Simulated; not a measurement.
## Charge state 0 of W_Al in AlN (P6_3mc)

How does the lattice of AlN (P6_3mc) respond to W_Al at charge 0, and which states lie at the filling edge? The model is a cell of 72 host atoms with 1 Al taken out and 1 W put in.

Main program and level: unnamed code; plane-wave PAW DFT, r2SCAN; relaxation and single points of a defect supercell.

## Step 1: Set-up

The cell holds 72 atoms: 35 Al, 36 N and 1 W. Its edges and angles: a = 9.320 Å, b = 9.320 Å, c = 9.956 Å, α = 90.0°, β = 90.0°, γ = 120.0°. It derives from AlN (space group P6_3mc). Nearest the centre at fractional (0.444, 0.556, 0.500): W34 at 0.00 Å, N11 at 1.89 Å, N43 at 1.89 Å, N35 at 1.89 Å, N40 at 1.90 Å, Al9 at 3.07 Å, Al13 at 3.07 Å, Al41 at 3.07 Å.

Structure file:

```xyz
72
Lattice="9.3196 0.0000 0.0000 -4.6598 8.0710 0.0000 0.0000 0.0000 9.9565" Properties=species:S:1:pos:R:3 pbc="T T T"
Al    1.5533    0.8968    2.4852
Al    0.0000    1.7936    4.9743
N     1.5533    0.8968    4.3848
N     0.0000    1.7936    1.8957
Al    1.5533    0.8968    7.4634
Al    0.0000    1.7936    9.9525
N     1.5533    0.8968    9.3631
N     0.0000    1.7936    6.8739
Al    0.0000    3.5871    2.4852
Al   -1.5533    4.4839    4.9743
N     0.0000    3.5871    4.3848
N    -1.5533    4.4839    1.8957
Al    0.0000    3.5871    7.4634
Al   -1.5533    4.4839    9.9525
N     0.0000    3.5871    9.3631
N    -1.5533    4.4839    6.8739
Al   -1.5533    6.2774    2.4852
Al   -3.1065    7.1742    4.9743
N    -1.5533    6.2774    4.3848
N    -3.1065    7.1742    1.8957
Al   -1.5533    6.2774    7.4634
Al   -3.1065    7.1742    9.9525
N    -1.5533    6.2774    9.3631
N    -3.1065    7.1742    6.8739
Al    4.6598    0.8968    2.4852
Al    3.1065    1.7936    4.9743
N     4.6598    0.8968    4.3848
N     3.1065    1.7936    1.8957
Al    4.6598    0.8968    7.4634
Al    3.1065    1.7936    9.9525
N     4.6598    0.8968    9.3631
N     3.1065    1.7936    6.8739
Al    3.1065    3.5871    2.4852
W     1.5533    4.4839    4.9743
N     3.1065    3.5871    4.3848
N     1.5533    4.4839    1.8957
Al    3.1065    3.5871    7.4634
Al    1.5533    4.4839    9.9525
N     3.1065    3.5871    9.3631
N     1.5533    4.4839    6.8739
Al    1.5533    6.2774    2.4852
Al    0.0000    7.1742    4.9743
N     1.5533    6.2774    4.3848
N     0.0000    7.1742    1.8957
Al    1.5533    6.2774    7.4634
Al    0.0000    7.1742    9.9525
N     1.5533    6.2774    9.3631
N     0.0000    7.1742    6.8739
Al    7.7663    0.8968    2.4852
Al    6.2130    1.7936    4.9743
N     7.7663    0.8968    4.3848
N     6.2130    1.7936    1.8957
Al    7.7663    0.8968    7.4634
Al    6.2130    1.7936    9.9525
N     7.7663    0.8968    9.3631
N     6.2130    1.7936    6.8739
Al    6.2130    3.5871    2.4852
Al    4.6598    4.4839    4.9743
N     6.2130    3.5871    4.3848
N     4.6598    4.4839    1.8957
Al    6.2130    3.5871    7.4634
Al    4.6598    4.4839    9.9525
N     6.2130    3.5871    9.3631
N     4.6598    4.4839    6.8739
Al    4.6598    6.2774    2.4852
Al    3.1065    7.1742    4.9743
N     4.6598    6.2774    4.3848
N     3.1065    7.1742    1.8957
Al    4.6598    6.2774    7.4634
Al    3.1065    7.1742    9.9525
N     4.6598    6.2774    9.3631
N     3.1065    7.1742    6.8739
```

Screening for the image-charge correction: ε∞ = (4.49, 4.49, 4.72), ε0 = (8.15, 8.15, 9.65), computed on the host (DFPT, PBEsol, on the r2SCAN cell), and a cell off the functional's own equilibrium shifts the ionic part.

The cell's shortest repeat is 9.3 Å.

The run is spin-polarised, with the moment locked to 3 μB.

## Step 2: Geometry, r2SCAN

Random displacements of about 0.05 Å break the site symmetry at the start, so that the relaxation can reach a distorted minimum if there is one. Forces are taken at one point at (¼, ¼, ¼). The moment is locked at 3 μB to get this spin state; other moments, where tried, are runs of their own.

Input file q0_M3.relax/input.yaml:

```yaml
crystal:
  lattice:
    - [9.31956554, 9.0e-08, 0.0]
    - [-4.65978284, 8.07098046, 0.0]
    - [0.0, 0.0, 9.95647772]
  atoms:
    - { symbol: Al, position: [0.22222222, 0.11111111, 0.24960167] }
    - { symbol: Al, position: [0.11111111, 0.22222222, 0.49960167] }
    - { symbol: "N", position: [0.22222222, 0.11111111, 0.44039833] }
    - { symbol: "N", position: [0.11111111, 0.22222222, 0.19039833] }
    - { symbol: Al, position: [0.22222222, 0.11111111, 0.74960167] }
    - { symbol: Al, position: [0.11111111, 0.22222222, 0.99960167] }
    - { symbol: "N", position: [0.22222222, 0.11111111, 0.94039833] }
    - { symbol: "N", position: [0.11111111, 0.22222222, 0.69039833] }
    - { symbol: Al, position: [0.22222222, 0.44444444, 0.24960167] }
    - { symbol: Al, position: [0.11111111, 0.55555556, 0.49960167] }
    - { symbol: "N", position: [0.22222222, 0.44444444, 0.44039833] }
    - { symbol: "N", position: [0.11111111, 0.55555556, 0.19039833] }
    - { symbol: Al, position: [0.22222222, 0.44444444, 0.74960167] }
    - { symbol: Al, position: [0.11111111, 0.55555556, 0.99960167] }
    - { symbol: "N", position: [0.22222222, 0.44444444, 0.94039833] }
    - { symbol: "N", position: [0.11111111, 0.55555556, 0.69039833] }
    - { symbol: Al, position: [0.22222222, 0.77777778, 0.24960167] }
    - { symbol: Al, position: [0.11111111, 0.88888889, 0.49960167] }
    - { symbol: "N", position: [0.22222222, 0.77777778, 0.44039833] }
    - { symbol: "N", position: [0.11111111, 0.88888889, 0.19039833] }
    - { symbol: Al, position: [0.22222222, 0.77777778, 0.74960167] }
    - { symbol: Al, position: [0.11111111, 0.88888889, 0.99960167] }
    - { symbol: "N", position: [0.22222222, 0.77777778, 0.94039833] }
    - { symbol: "N", position: [0.11111111, 0.88888889, 0.69039833] }
    - { symbol: Al, position: [0.55555556, 0.11111111, 0.24960167] }
    - { symbol: Al, position: [0.44444444, 0.22222222, 0.49960167] }
    - { symbol: "N", position: [0.55555556, 0.11111111, 0.44039833] }
    - { symbol: "N", position: [0.44444444, 0.22222222, 0.19039833] }
    - { symbol: Al, position: [0.55555556, 0.11111111, 0.74960167] }
    - { symbol: Al, position: [0.44444444, 0.22222222, 0.99960167] }
    - { symbol: "N", position: [0.55555556, 0.11111111, 0.94039833] }
    - { symbol: "N", position: [0.44444444, 0.22222222, 0.69039833] }
    - { symbol: Al, position: [0.55555556, 0.44444444, 0.24960167] }
    - { symbol: W, position: [0.44444444, 0.55555556, 0.49960167], spin: 3.0 }
    - { symbol: "N", position: [0.55555556, 0.44444444, 0.44039833] }
    - { symbol: "N", position: [0.44444444, 0.55555556, 0.19039833] }
    - { symbol: Al, position: [0.55555556, 0.44444444, 0.74960167] }
    - { symbol: Al, position: [0.44444444, 0.55555556, 0.99960167] }
    - { symbol: "N", position: [0.55555556, 0.44444444, 0.94039833] }
    - { symbol: "N", position: [0.44444444, 0.55555556, 0.69039833] }
    - { symbol: Al, position: [0.55555556, 0.77777778, 0.24960167] }
    - { symbol: Al, position: [0.44444444, 0.88888889, 0.49960167] }
    - { symbol: "N", position: [0.55555556, 0.77777778, 0.44039833] }
    - { symbol: "N", position: [0.44444444, 0.88888889, 0.19039833] }
    - { symbol: Al, position: [0.55555556, 0.77777778, 0.74960167] }
    - { symbol: Al, position: [0.44444444, 0.88888889, 0.99960167] }
    - { symbol: "N", position: [0.55555556, 0.77777778, 0.94039833] }
    - { symbol: "N", position: [0.44444444, 0.88888889, 0.69039833] }
    - { symbol: Al, position: [0.88888889, 0.11111111, 0.24960167] }
    - { symbol: Al, position: [0.77777778, 0.22222222, 0.49960167] }
    - { symbol: "N", position: [0.88888889, 0.11111111, 0.44039833] }
    - { symbol: "N", position: [0.77777778, 0.22222222, 0.19039833] }
    - { symbol: Al, position: [0.88888889, 0.11111111, 0.74960167] }
    - { symbol: Al, position: [0.77777778, 0.22222222, 0.99960167] }
    - { symbol: "N", position: [0.88888889, 0.11111111, 0.94039833] }
    - { symbol: "N", position: [0.77777778, 0.22222222, 0.69039833] }
    - { symbol: Al, position: [0.88888889, 0.44444444, 0.24960167] }
    - { symbol: Al, position: [0.77777778, 0.55555556, 0.49960167] }
    - { symbol: "N", position: [0.88888889, 0.44444444, 0.44039833] }
    - { symbol: "N", position: [0.77777778, 0.55555556, 0.19039833] }
    - { symbol: Al, position: [0.88888889, 0.44444444, 0.74960167] }
    - { symbol: Al, position: [0.77777778, 0.55555556, 0.99960167] }
    - { symbol: "N", position: [0.88888889, 0.44444444, 0.94039833] }
    - { symbol: "N", position: [0.77777778, 0.55555556, 0.69039833] }
    - { symbol: Al, position: [0.88888889, 0.77777778, 0.24960167] }
    - { symbol: Al, position: [0.77777778, 0.88888889, 0.49960167] }
    - { symbol: "N", position: [0.88888889, 0.77777778, 0.44039833] }
    - { symbol: "N", position: [0.77777778, 0.88888889, 0.19039833] }
    - { symbol: Al, position: [0.88888889, 0.77777778, 0.74960167] }
    - { symbol: Al, position: [0.77777778, 0.88888889, 0.99960167] }
    - { symbol: "N", position: [0.88888889, 0.77777778, 0.94039833] }
    - { symbol: "N", position: [0.77777778, 0.88888889, 0.69039833] }
  host:
    repeats: [3, 3, 2]
    atoms:
      - { symbol: Al, position: [0.66666667, 0.33333333, 0.49920333] }
      - { symbol: Al, position: [0.33333333, 0.66666667, 0.99920333] }
      - { symbol: "N", position: [0.66666667, 0.33333333, 0.88079667] }
      - { symbol: "N", position: [0.33333333, 0.66666667, 0.38079667] }
basis:
  ecutwfc: 500
  xc_grid: 2
hamiltonian:
  xc: r2scan
  pseudopotentials: { kind: paw, paw: { folder: soft_1 } }
kpoints:
  mp_grid: { grid: [1, 1, 1], shift: [0.25, 0.25, 0.25] }
magnetization:
  spin_polarized: true
  initial_magnetization: 3
  spin_locking: { lock_magnetization: hard }
scf:
  occupations: { method: fixed }
  max_iter: 60
output:
  forces: true
  charged_corrections:
    epsilon: [4.49, 4.49, 4.72]
    static_epsilon: [8.15, 8.15, 9.65]
    defect_position: [0.444444, 0.555556, 0.499602]
relax:
  f_tol: 0.02
  max_steps: 80
  random_displacement: { amplitude: 0.05, seed: 3310 }
checkpoint:
  write: "../q0_M3.relax.run"
  compress: false
  write_wavefunctions: true
  write_every: 100000
```

Run with:

```console
$ dft run input.yaml --threads 8 --pin off --max-ram 15073MiB --backend cpu --events-out ev --progress --plain --runs-dir out
```

Numbers of over 12 decimals in the logs are rounded to 6 here.

The log of the run:

```text
[... repeated set-up lines and file paths are left out, and long positions are rounded to six places ...]
Warning: This run holds its total moment fixed (magnetization.spin_locking.lock_magnetization: hard) and mixes its density by anderson or broyden (scf.mixing.algorithm, typed or taken by auto). [...]
Engine: dft, aarch64-unknown-linux-gnu
Pseudopotentials: kind: paw
Pseudopotential: Al, paw, valence charge 3, recommended cutoff 500 eV (meta_gga), soft_1/Al.paw
Pseudopotential: N, paw, valence charge 5, recommended cutoff 500 eV (meta_gga), soft_1/N.paw
Pseudopotential: W, paw, valence charge 14, recommended cutoff 500 eV (meta_gga), soft_1/W.paw
Functional definition: r2SCAN
  parameter k0 = 0.174
  parameter k1 = 0.065
  parameter a1 = 4.9479
  exchange = r2scan_x(k0 = k0, k1 = k1, a1 = a1)
  correlation = r2scan_c
Crystal: 72 atoms, lattice volume = 748.907 Å³
Basis set: ecut = 500 eV, 18913 PW (Γ), exchange–correlation on 144×144×150 points (8 copies of the dense FFT grid, shifted against one another)
Bands: 223, of which v1, the nominal top of the filled ones, is band 150 counted from 1 (149 counted from 0)
Symmetry: 1 space group operations
k-points: 1
Non-local potential: Al, projectors of the file, l = 0: 2, l = 1: 2, l = 2: 1
Non-local potential: N, projectors of the file, l = 0: 2, l = 1: 2, l = 2: 1
Non-local potential: W, projectors of the file, l = 0: 3, l = 1: 2, l = 2: 2, l = 3: 1
PAW form: soft (Blöchl's): semilocal exchange-correlation on the pseudo side does not see the compensation charge
PAW frozen core: Al, regenerated for the run's functional (the file was generated under x = pbe(κ = 0.804, μ = 0.219515), c = pbe(β = 0.066725))
PAW frozen core: N, regenerated for the run's functional (the file was generated under x = pbe(κ = 0.804, μ = 0.219515), c = pbe(β = 0.066725))
PAW frozen core: W, regenerated for the run's functional (the file was generated under x = pbe(κ = 0.804, μ = 0.219515), c = pbe(β = 0.066725))
PAW one-centre angular grid: Al, 302 points (default); XC on 160 Gauss nodes
PAW one-centre angular grid: N, 302 points (default); XC on 160 Gauss nodes
PAW one-centre angular grid: W, 590 points (default); XC on 160 Gauss nodes
Initial density: superposition of atomic densities (chi_scale 0.1, normalization cell, long waves kept (reshape's long-wave potential 0.04 eV rms))
Starting moments: Σ|m| = 3 μB on 1 of 72 sites
Initial wavefunctions: pseudopotential atomic-orbital guess
Functional: x = r2scan, c = r2scan; τ floored in thin density (d = 2e-4 eV/Å³)
SCF iter   1: F=—  HF=-43309.664542 eV  |F-HF|=—  |Δ(HF+E_count)|=         —  Δρ=6.90e-2 (↑6.90e-2 ↓6.87e-2)  dr2=1.67e2  dr2_τ=5.00e0  dr2_m=1.36e0  M=3.000 μB ∫|m|=3.072 μB  β_m=1.20  ethr=3.10e-3  ⟨swp⟩=5.0  Hψ=1519  notcnv=0  defer=134
preconditioner: auto → Resta (q_TF=auto, 2.341 Å⁻¹)  ε∞=3.4  [insulator: Δε(μ)=0.165 eV  Ē_g=15.065 eV  n_scr=162 (ndim 8)  ℏωp=23.1 eV  f_vac=0.000  ε∞_Penn≈3.4]
spin=Collinear: Resta preconditioning applied to the charge; magnetization (m = ρ↑ − ρ↓) channel mixes plain (no charge-response kernel on spin).
SCF iter   2: F=—  HF=-43277.458250 eV  |F-HF|=—  |Δ(HF+E_count)|=    3.22e1  Δρ=3.51e-2 (↑3.51e-2 ↓3.49e-2)  dr2=4.50e1  dr2_τ=3.87e-1  dr2_m=1.89e-2  M=3.000 μB ∫|m|=3.114 μB  β_m=1.20  ethr=3.10e-3  ⟨swp⟩=3.0  Hψ=777  notcnv=0  defer=142  κ⁻¹=1.0e0(r=1)
SCF iter   3: F=—  HF=-43273.136780 eV  |F-HF|=—  |Δ(HF+E_count)|=    4.32e0  Δρ=1.78e-2 (↑1.77e-2 ↓1.78e-2)  dr2=6.01e0  dr2_τ=6.13e-2  dr2_m=1.91e-2  M=3.000 μB ∫|m|=3.140 μB  β_m=1.20  ethr=3.10e-3  ⟨swp⟩=2.5  Hψ=685  notcnv=0  defer=139  κ⁻¹=7.0e-2(r=2)
SCF iter   4: F=—  HF=-43273.771061 eV  |F-HF|=—  |Δ(HF+E_count)|=   6.34e-1  Δρ=1.19e-2 (↑1.19e-2 ↓1.19e-2)  dr2=2.15e0  dr2_τ=3.18e-2  dr2_m=2.22e-3  M=3.000 μB ∫|m|=3.142 μB  β_m=1.20  ethr=2.01e-3  ⟨swp⟩=2.0  Hψ=466  notcnv=0  defer=143  κ⁻¹=6.8e-3(r=3)
SCF iter   5: F=—  HF=-43273.966749 eV  |F-HF|=—  |Δ(HF+E_count)|=   1.96e-1  Δρ=2.12e-3 (↑2.12e-3 ↓1.94e-3)  dr2=9.28e-2  dr2_τ=1.61e-3  dr2_m=1.78e-3  M=3.000 μB ∫|m|=3.143 μB  β_m=1.20  ethr=7.20e-4  ⟨swp⟩=2.0  Hψ=318  notcnv=0  defer=141  κ⁻¹=6.6e-4(r=4)
SCF iter   6: F=—  HF=-43273.976178 eV  |F-HF|=—  |Δ(HF+E_count)|=   9.43e-3  Δρ=1.12e-3 (↑1.01e-3 ↓1.12e-3)  dr2=2.29e-2  dr2_τ=4.15e-4  dr2_m=3.18e-4  M=3.000 μB ∫|m|=3.139 μB  β_m=1.20  ethr=3.10e-5  ⟨swp⟩=3.0  Hψ=541  notcnv=0  defer=143  κ⁻¹=3.2e-4(r=5)
SCF iter   7: F=—  HF=-43273.979877 eV  |F-HF|=—  |Δ(HF+E_count)|=   3.70e-3  Δρ=5.91e-4 (↑5.43e-4 ↓5.91e-4)  dr2=5.17e-3  dr2_τ=9.28e-5  dr2_m=8.40e-5  M=3.000 μB ∫|m|=3.136 μB  β_m=1.20  ethr=7.67e-6  ⟨swp⟩=3.0  Hψ=616  notcnv=0  defer=143  κ⁻¹=2.5e-5(r=6)
SCF iter   8: F=—  HF=-43273.980757 eV  |F-HF|=—  |Δ(HF+E_count)|=   8.80e-4  Δρ=3.20e-4 (↑3.20e-4 ↓2.89e-4)  dr2=1.79e-3  dr2_τ=3.19e-5  dr2_m=4.25e-5  M=3.000 μB ∫|m|=3.136 μB  β_m=1.20  ethr=1.73e-6  ⟨swp⟩=2.0  Hψ=757  notcnv=0  defer=143  κ⁻¹=6.2e-6(r=7)
SCF iter   9: F=—  HF=-43273.981007 eV  |F-HF|=—  |Δ(HF+E_count)|=   2.50e-4  Δρ=2.41e-4 (↑2.41e-4 ↓2.01e-4)  dr2=1.17e-3  dr2_τ=1.11e-5  dr2_m=1.23e-5  M=3.000 μB ∫|m|=3.136 μB  β_m=1.20  ethr=5.99e-7  ⟨swp⟩=2.0  Hψ=611  notcnv=0  defer=143  κ⁻¹=1.2e-6(r=8)
[...]
relax step   3: F+E_penalty+E_count = -43277.36009248 eV  Δ(F+E_penalty+E_count) = -5.943e-1 eV  max|allowed force component| = 7.480e-1 eV/Å  Δτ_max = 0.2000 Å  (8 SCF iters, dr2 threshold 1.00e-4 eV, accepted)
relax step   4: F+E_penalty+E_count = -43277.50787497 eV  Δ(F+E_penalty+E_count) = -1.478e-1 eV  max|allowed force component| = 2.743e-1 eV/Å  Δτ_max = 0.0778 Å  (7 SCF iters, dr2 threshold 4.89e-5 eV, accepted)
relax step   5: F+E_penalty+E_count = -43277.50237854 eV  Δ(F+E_penalty+E_count) = +5.496e-3 eV  max|allowed force component| = 5.002e-1 eV/Å  Δτ_max = 0.0753 Å  (7 SCF iters, dr2 threshold 1.01e-5 eV, rejected (line search))
relax step   6: F+E_penalty+E_count = -43277.52063814 eV  Δ(F+E_penalty+E_count) = -1.276e-2 eV  max|allowed force component| = 5.603e-2 eV/Å  Δτ_max = 0.0307 Å  (10 SCF iters, accepted)
[...]
relax step   7: F+E_penalty+E_count = -43277.52114632 eV  Δ(F+E_penalty+E_count) = -5.082e-4 eV  max|allowed force component| = 1.895e-2 eV/Å  Δτ_max = 0.0082 Å  (8 SCF iters, accepted)
NSCF: frozen V_eff on 1 k-points
the band table was solved once a step of the walk had ended and its energy, with any forces and stress, was formed, with the checks that follow a solve (2439 applications of the Hamiltonian). They found nothing against the state; [...]
iter 1 solved again at ethr=8.22e-12 eV; its pass at ethr=3.10e-3 eV (dr2=2.46e-8 eV) is discarded
SCF iter   1: F=—  HF=-43277.521146 eV  |F-HF|=—  |Δ(HF+E_count)|=         —  Δρ=1.28e-6 (↑1.28e-6 ↓1.21e-6)  dr2=2.45e-8  dr2_τ=4.95e-10  dr2_m=6.24e-10  M=3.000 μB ∫|m|=3.150 μB  β_m=1.20  ethr=8.22e-12  ⟨swp⟩=1.0  Hψ=1242  notcnv=0
SCF iter   2: F=-43277.521146 eV  HF=-43277.521146 eV  |F-HF|=9.92e-9  |Δ(HF+E_count)|=   8.45e-9  Δρ=9.04e-7 (↑9.04e-7 ↓8.81e-7)  dr2=1.33e-8  dr2_τ=1.91e-10  dr2_m=4.67e-11  M=3.000 μB ∫|m|=3.150 μB  ethr=8.20e-12  ⟨swp⟩=3.0  Hψ=905  notcnv=0
SCF 8 converged in 2 iterations: F = -43277.521146 eV  dr2 = 1.33e-8
NSCF: frozen V_eff on 1 k-points
the band table was solved once a step of the walk had ended and its energy, with any forces and stress, was formed, with the checks that follow a solve (1595 applications of the Hamiltonian). They found nothing against the state; [...]
SCF converged after 2 iterations
Stability not checked: this state was not tested for a lower state beside it, because the mixer in use, unlike msr1, does not test its closes by its own steps (another_mixer; see scf.mixing.algorithm and scf.lower_state_search)
Magnetization: 3.0000 μB (151.0000 up, 148.0000 down)
Absolute magnetization: 3.1546 μB (∫|ρ↑−ρ↓|, with the PAW one-centre terms)
Spin contamination: 0.0113 ħ² per cell (⟨S²⟩ above its minimum at these occupations)
Per-site moments (μB) at R_I (Å): [(0.000273963, 0.777449), (0.00904915, 0.779112), (0.031304, 0.769980), [... 69 left out ...]
Free energy (F): -43277.521146 eV
Harris-Foulkes:  -43277.521146 eV  (|F-HF|=9.92e-9)
Internal energy: -43277.521146 eV  (E = F + TS)
E sigma→0 (E₀):  -43277.521146 eV
Fermi energy:    10.298539 (↑ 10.298539, ↓ 6.960379) eV
--- Per-component energies (eV) ---
  E_band       = 206.939606
  E_kinetic    = 6089.201108
  E_local      = -9045.296365  (includes V_loc(G=0)·N_el)
  E_nonlocal   = 1539.421787
  E_hartree    = 3453.745122
  E_xc         = -3683.994878
  E_vxc        = -4468.522598  (∫ρ·V_xc dr)
  E_paw        = -29913.780431  (= ΣΔE_a)
  E_vpaw       = -1054.045284  (= ΣTr[D̂ρ^β])
  E_aug_tail   = 0.000454  (compensation charges beyond the density's cutoff)
  E_vtau       = 238.689839  (kinetic-family band-sum trace: ∫τ·v_τ [+ j·A + Jᵃ·Aᵃ] dr)
  E_ewald      = -11713.061674
  E_core_change = -3.756270  (= ΣΔE_core)
  E_smearing   = -0.000000  (= −TS)
  E_closure    = -0.000000  (closes the sum)
  Σ components = -43277.521146   (vs F -43277.521146, Δ=0.00e0)
--- Forces (eV/Å), atoms counted from 1 ---
  atom   1  Al    -0.00045532     0.00243560     0.00207322
  atom   2  Al    -0.00533010    -0.00839079    -0.00248986
  [... 6 atoms left out ...]
  atom   9  Al     0.00705873     0.00259041     0.00334962
  [... 1 atom left out ...]
  atom  11  N      0.00156151     0.00094370     0.00242337
  [... 1 atom left out ...]
  atom  13  Al    -0.00317367    -0.00386836     0.00088007
  [... 20 atoms left out ...]
  atom  34  W     -0.00101181    -0.00196646    -0.01900844
  atom  35  N     -0.00323605    -0.00640418     0.00016634
  [... 1 atom left out ...]
  atom  37  Al     0.00273575    -0.00431818     0.00280207
  [... 2 atoms left out ...]
  atom  40  N      0.00121877     0.00076411     0.00447322
  atom  41  Al    -0.00018883    -0.00201263     0.00236056
  [... 1 atom left out ...]
  atom  43  N     -0.00413031     0.00410019    -0.00403875
  [... 1 atom left out ...]
  atom  45  Al    -0.00138509     0.00254716     0.00252540
  [... 27 atoms left out ...]
  max |Σ_I F_I| component: 5.97e-3 eV/Å
--- Band table (eV) ---
  k-point 0 ↑: bands = ["-66.6459", "-30.6467", "-30.6436", "-30.4267", [... 215 left out ...] "18.1352", "18.1879", "18.2519", "18.3344"]
  k-point 0 ↓: bands = ["-65.6593", "-29.4459", "-29.4168", "-28.6364", [... 215 left out ...] "18.2194", "18.2743", "18.3153", "18.4315"]
--- Relaxed structure (7 steps of the walk, 6 accepted, 0 SCFs on fresh bases) ---
  F+E_penalty+E_count = -43277.52114632 eV   max|allowed force component| = 1.895e-2 eV/Å
  atoms:
    - { symbol: Al, position: [0.222373, 0.110728, 0.247851] }
    - { symbol: Al, position: [0.116283, 0.223993, 0.501086] }
    [... 6 atoms left out ...]
    - { symbol: Al, position: [0.217835, 0.443575, 0.241812] }
    [... 1 atom left out ...]
    - { symbol: N, position: [0.202476, 0.439705, 0.430383] }
    [... 1 atom left out ...]
    - { symbol: Al, position: [0.219966, 0.442163, 0.752679] }
    [... 20 atoms left out ...]
    - { symbol: W, position: [0.432173, 0.531854, 0.501148] }
    - { symbol: N, position: [0.570438, 0.439983, 0.430243] }
    [... 1 atom left out ...]
    - { symbol: Al, position: [0.555911, 0.442325, 0.752488] }
    [... 2 atoms left out ...]
    - { symbol: N, position: [0.446362, 0.558801, 0.703611] }
    - { symbol: Al, position: [0.557388, 0.780518, 0.249830] }
    [... 1 atom left out ...]
    - { symbol: N, position: [0.562193, 0.789779, 0.438295] }
    [... 1 atom left out ...]
    - { symbol: Al, position: [0.558497, 0.783023, 0.752311] }
    [... 27 atoms left out ...]
```

The job ended after 2.1 min (8 threads of Arm Neoverse V1, shared host; peak memory 2.8 GiB).

(Continued in part 2 of 2.)

[Logs are printed without paths, hosts, clocks, repeated set-up lines and the standing remarks that a program may print on its own settings, such as how far it seeks lower states.]

[Hosts, paths, dates, database ids (printed as entryN), source tags and the programs' standing remarks are cut or masked in the printed files.]

[A defect's name tells the site on which it was built; relaxed atoms can leave that site.]

[For some hosts the program warned that the k-mesh of the response run may be too coarse for force constants and the static dielectric constant; such warnings are not shown here.]
